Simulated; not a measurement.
# Charge state −1 of V_O-V_Mg in MgO (Fm-3m), part 2 of 2

One charge state (−1) of a complex in MgO (Fm-3m), run in a cell of 54 host atoms with 1 O and 1 Mg taken out.

Plane-wave PAW DFT, r2SCAN; relaxation and single points of a defect supercell at fixed charge in a uniform background.

So far: Starting point; Relaxing the atoms, r2SCAN.

## Step 3: Levels and charges at this geometry

Level of this step: plane-wave PAW DFT, r2SCAN; single point of a charged defect supercell on the structure relaxed with r2SCAN; PAW set soft_1.

Defect states can disperse in a cell of this size, so the energy is taken again at a 2×2×2 shifted mesh, on the relaxed structure. This run also reports how far each state near the gap is spread, and the spin density at the nuclei.

The sampling is now a 2×2×2 shifted mesh.

Contents of qm1_M1.point/input.yaml:

```yaml
crystal:
  checkpoint: "../qm1_M1.relax.run"
  host: checkpoint
total_charge: -1
basis:
  ecutwfc: 500
  xc_grid: 2
hamiltonian:
  xc: r2scan
  pseudopotentials: { kind: paw, paw: { folder: soft_1 } }
kpoints:
  mp_grid: { grid: [2, 2, 2], shift: [0.5, 0.5, 0.5] }
magnetization:
  spin_polarized: true
  initial_magnetization: 1
  spin_locking: { lock_magnetization: hard }
scf:
  occupations: { method: fermi_dirac, width: 0.01 }
  max_iter: 80
output:
  forces: true
  eigenvalues: true
  charged_corrections:
    epsilon: 3.24
    static_epsilon: 10.37
    defect_position: [0.416667, 0.583333, 0.583333]
  eigenstates: { localisation: true }
  populations: true
  efg: {}
checkpoint:
  read: "../qm1_M1.relax.run"
  write: "../qm1_M1.point.run"
  compress: false
  write_wavefunctions: false
  write_every: 100000
```

Run with:

```bash
$ dft run input.yaml --threads 4 --pin off --max-ram 7536MiB --backend cpu --events-out ev --progress --plain --runs-dir out
```

Numbers of over 12 decimals in the logs are rounded to 6 here.

Output:

```text
[...]
crystal.checkpoint: the structure is that of <dir>, a `relax` run, at its step 5: its result, under r2scan at a charge of -1 e; 52 atoms read, 0 with a starting moment; crystal.structure_sha256 for this input is
[...]
Crystal: 52 atoms, lattice volume = 502.776 Å³
Basis set: ecut = 500 eV, 12675 PW (Γ), exchange–correlation on 144×144×144 points (8 copies of the dense FFT grid, shifted against one another)
Bands: 261, of which v1, the nominal top of the filled ones, is band 209 counted from 1 (208 counted from 0)
Symmetry: 1 space group operations
[...]
k-points: 4 of 8 (time reversal used)
[...]
Stability of the state it starts from, as read at its close in the collinear treatment: not read, because the mixer in use, unlike msr1, does not test its closes by its own steps (another_mixer); its run was given moments
Starting moments: Σ|m| = 1 μB on 52 of 52 sites; this step starts from the density that it was given
[...]
SCF iter   9: F=-64942.219902 eV  HF=-64942.219902 eV  |F-HF|=2.87e-9  |Δ(HF+E_count)|=   8.13e-9  Δρ=1.36e-6 (↑1.35e-6 ↓1.36e-6)  dr2=2.54e-8  dr2_τ=4.99e-10  dr2_m=1.14e-10  M=1.000 μB ∫|m|=1.074 μB  ethr=1.59e-11  ⟨swp⟩=3.6  Hψ=5136  notcnv=0
SCF 1 converged in 9 iterations: F = -64942.219902 eV  dr2 = 2.54e-8
[...]
this state was not tested for a lower state beside it, because the mixer in use, unlike msr1, does not test its closes by its own steps (another_mixer; see scf.mixing.algorithm and scf.lower_state_search)
SCF converged after 9 iterations
Magnetization: 1.0000 μB (209.0000 up, 208.0000 down)
Absolute magnetization: 1.0670 μB (∫|ρ↑−ρ↓|, with the PAW one-centre terms)
[...]
Per-site moments (μB) at R_I (Å): [(3.651187284493934e-6, 0.818130), (0.000816368, 0.864754), (0.000342587, 0.819499), [... 49 left out ...]
Free energy (F): -64942.219902 eV
[...]
Internal energy: -64942.219902 eV  (E = F + TS)
E sigma→0 (E₀):  -64942.219902 eV
Fermi energy:    10.477852 (↑ 11.639027, ↓ 9.316919) eV
[...]
--- Forces (eV/Å), atoms counted from 1 ---
  atom   1  Mg     0.00827699     0.00058024    -0.00099318
  atom   2  O     -0.00134580    -0.00259951    -0.00418544
  [... 9 atoms left out ...]
  atom  12  O     -0.00307101     0.00755221     0.02215739
  [... 3 atoms left out ...]
  atom  16  O     -0.00096770     0.01991917     0.00898301
  atom  17  Mg    -0.00410854    -0.00671407    -0.00748136
  [... 3 atoms left out ...]
  atom  21  Mg     0.00152075     0.00423820    -0.00120567
  [... 6 atoms left out ...]
  atom  28  Mg    -0.00365599     0.00588623     0.04666644
  atom  29  O     -0.00880687    -0.03828560    -0.00835867
  [... 2 atoms left out ...]
  atom  32  Mg    -0.00518738     0.04436327     0.00287411
  atom  33  O     -0.00558754    -0.01142395    -0.03680988
  [... 11 atoms left out ...]
  atom  45  Mg    -0.01903313    -0.04273774    -0.00285348
  [... 3 atoms left out ...]
  atom  49  Mg    -0.01781213    -0.00038956    -0.04341177
  [... 3 atoms left out ...]
  max |Σ_I F_I| component: 2.19e-2 eV/Å
--- PAW observables at the nuclei: V_zz in 10²¹ V/m², potentials from the cell's mean, atoms counted from 1 ---
  [... 22 lines on atoms farther from the defect left out ...]
  atom  12  O  V_zz =    -2.300855   η = 0.3589   by run symmetry: allowed
            electrostatic potential = -624.413908 V   contact ρ = 2153.411815 e/Å³   contact ρ_s (e/Å³): all electrons +0.102162, valence +0.121548
  [... 6 lines on atoms farther from the defect left out ...]
  atom  16  O  V_zz =    -2.300465   η = 0.3591   by run symmetry: allowed
[...]
atom  17  Mg V_zz =    -0.516883   η = 0.4536   by run symmetry: allowed
[...]
atom  21  Mg V_zz =    -0.511147   η = 0.4667   by run symmetry: allowed
[...]
atom  28  Mg V_zz =    +1.270046   η = 0.6541   by run symmetry: allowed
[...]
atom  29  O  V_zz =    -2.302548   η = 0.3494   by run symmetry: allowed
[...]
atom  32  Mg V_zz =    +1.270488   η = 0.6549   by run symmetry: allowed
[...]
atom  33  O  V_zz =    -2.302404   η = 0.3512   by run symmetry: allowed
[...]
atom  45  Mg V_zz =    +1.277551   η = 0.6173   by run symmetry: allowed
[...]
atom  49  Mg V_zz =    +1.276388   η = 0.6187   by run symmetry: allowed
[...]
--- Charged-cell corrections in eV (Makov–Payne, q = -1.000 e, ε = 3.240 of the electrons, 10.370 with the ions) ---
[...]
E_corr1          = +0.807157  (monopole, q²α_M/2εL)
  F Makov-Payne    = n/a  (the rows are of the electrons' constant alone; dft place-levels tells what screens the charge)
[...]
--- Band table (eV; the first three rows and the last of 8) ---
[...]
[... further k-points left out ...]
--- Löwdin populations: 52 sites ---
  site symbol       q [e]    m [muB]
     0     Mg      8.4368     0.0000
     1      O      7.4279     0.0008
  [... 9 atoms left out ...]
    11      O      7.4379     0.0118
  [... 3 atoms left out ...]
    15      O      7.4379     0.0118
    16     Mg      8.4364     0.0000
  [... 3 atoms left out ...]
    20     Mg      8.4365     0.0000
  [... 6 atoms left out ...]
    27     Mg      8.5172     0.0877
    28      O      7.4381     0.0116
  [... 2 atoms left out ...]
    31     Mg      8.5173     0.0878
    32      O      7.4381     0.0116
  [... 11 atoms left out ...]
    44     Mg      8.5173     0.0879
  [... 3 atoms left out ...]
    48     Mg      8.5172     0.0879
  [... 3 atoms left out ...]
  spilling = 0.009440 (of n_electrons = 417.000000)
```

Run time: 2.5 min. Hardware: 4 threads of Arm Neoverse V1, shared host; peak memory 3.7 GiB; 9.8 min of CPU time.

Under r2SCAN at a 2×2×2 shifted mesh the largest force component on this structure is 0.06 eV/Å.

From eigenstates.tsv, first k-point; energies on the run's zero. The participation number counts the atoms that a state is spread over, of 52; bands count from 0.

```csv
spin,band,energy (eV),occupation,participation,largest share on,share
down,202,6.863,1.00,23.1,O18,0.07
down,203,6.879,1.00,13.1,O12,0.12
down,204,7.039,1.00,10.4,O18,0.18
down,205,7.267,1.00,9.9,O12,0.19
down,206,7.331,1.00,8.3,O29,0.26
down,207,7.332,1.00,6.6,O18,0.33
down,208,11.283,0.00,11.8,Mg43,0.13
down,209,13.786,0.00,49.3,Mg43,0.03
down,210,15.004,0.00,32.6,Mg45,0.06
down,211,15.332,0.00,18.3,Mg45,0.09
down,212,15.584,0.00,30.6,Mg43,0.08
up,203,6.868,1.00,13.0,O12,0.12
up,204,7.022,1.00,10.5,O18,0.18
up,205,7.249,1.00,9.3,O16,0.20
up,206,7.308,1.00,8.3,O29,0.22
up,207,7.325,1.00,6.1,O18,0.36
up,208,9.436,1.00,10.6,Mg43,0.15
up,209,13.605,0.00,50.0,Mg45,0.03
up,210,14.612,0.00,19.5,Mg45,0.10
up,211,14.765,0.00,12.7,Mg45,0.12
up,212,15.303,0.00,23.7,Mg43,0.12
up,213,15.761,0.00,45.6,Mg43,0.04
```

Under r2SCAN at the first k-point of a 2×2×2 shifted mesh, the highest filled state is spin up, spread over 11 of 52 atoms, and the lowest empty one, 1.85 eV above it, is spin down, spread over 12 of 52 atoms.

Löwdin populations of the atoms near the centre, and their excess over far atoms of the same element, which can also hold differences between inequivalent host sites (the log counts sites from 0):

| atom | distance from the centre (Å) | electrons | excess |
| --- | --- | --- | --- |
| Mg32 | 2.40 | 8.517 | 0.077 |
| Mg49 | 2.41 | 8.517 | 0.077 |
| Mg28 | 2.41 | 8.517 | 0.077 |
| Mg45 | 2.41 | 8.517 | 0.077 |
| O16 | 2.45 | 7.438 | 0.005 |
| O33 | 2.46 | 7.438 | 0.006 |
| O12 | 2.46 | 7.438 | 0.005 |
| O29 | 2.47 | 7.438 | 0.006 |

The atoms' spheres hold 0.28 of the 1 μB, none over 0.03 μB.

Isotropic hyperfine couplings from the contact spin densities (Fermi contact term with core polarisation, no dipolar part), the largest:

| atom | isotope | distance from the centre (Å) | contact spin density (e/Å³) | A (MHz) |
| --- | --- | --- | --- | --- |
| O22 | 17O | 3.76 | 0.238 | -21.4 |
| O26 | 17O | 3.75 | 0.238 | -21.4 |
| O42 | 17O | 3.75 | 0.236 | -21.2 |
| O38 | 17O | 3.76 | 0.236 | -21.2 |
| Mg43 | 25Mg | 3.21 | 0.500 | -20.3 |
| O44 | 17O | 3.15 | 0.185 | -16.6 |
| O10 | 17O | 3.14 | 0.184 | -16.5 |
| O31 | 17O | 3.14 | 0.182 | -16.3 |
| O24 | 17O | 3.15 | 0.182 | -16.3 |
| Mg45 | 25Mg | 2.41 | 0.370 | -15.0 |

From the caveats of place-levels on the r2SCAN run of this state at a 2×2×2 shifted mesh, each cut to its opening words:

- charge −1 (1 μB): its alignment with the host at atomic sites is doubtful: the cell is too small to show whether the defect's potential has decayed: take a larger one
- charge −1 (1 μB): the far atoms show a dipole or second moment of the defect's charge, for which the correction takes or leaves out 2.86 eV: further moments aren't read, and the [...]
- charge −1 (1 μB): flagged: stability check not made

## Step 4: Results

| Property | Result |
| --- | --- |
| charge | −1 |
| total moment | 1.00 μB, locked in the input |
| energy gained in the first finished relaxation of this state as set up | 2.09 eV, from the randomly displaced start |
| largest displacement from the ideal sites | 0.13 Å |
| atoms nearest to the centre | Mg 2.40, Mg 2.41, Mg 2.41, Mg 2.41, O 2.45, O 2.46, O 2.46, O 2.47 Å |
| correction by place-levels, image charge and alignment (r2SCAN) | 0.75 eV |
| highest filled state at the first k-point | spin up, spread over 11 of 52 atoms |
| lowest empty state at the first k-point | 1.85 eV above it, spin down, spread over 12 of 52 atoms |
| largest contact hyperfine coupling | -21 MHz (17O, O22) |

**Reading.** At charge −1 the cell relaxes by 2.09 eV from its start (a figure that depends in part on that start) in its first finished relaxation; after the last one (r2SCAN) atoms stand up to 0.13 Å from the ideal sites; at the first k-point the highest filled state is spread over 11 of 52 atoms and the lowest empty one lies 1.85 eV above it. place-levels (r2SCAN) holds charge −1 at 1 μB, and puts (0/−1) at 3.03 eV above the valence top, with a gap of 5.68 eV. The energy fell by 2.087 eV from the randomly displaced start; against the sites as typed, O33 ends farthest off, by 0.13 Å, once the mean shift is taken out. Against a neutral run at the same places, place-levels reads the difference in charge as narrow (0.58 Å where it is widest against the cell, wide from 1.26 Å); the carrier so read can be that of either run. Limits: the images are only 8.9 Å apart; r2SCAN makes the gap too small and tends to spread out bound carriers.

[Logs are printed without paths, hosts, clocks, repeated set-up lines and the standing remarks that a program may print on its own settings, such as how far it seeks lower states.]

[Hosts, paths, dates, database ids (printed as entryN), source tags and the programs' standing remarks are cut or masked in the printed files.]

[A defect's name tells the site on which it was built; relaxed atoms can leave that site.]

[For some hosts the program warned that the k-mesh of the response run may be too coarse for force constants and the static dielectric constant; such warnings are not shown here.]
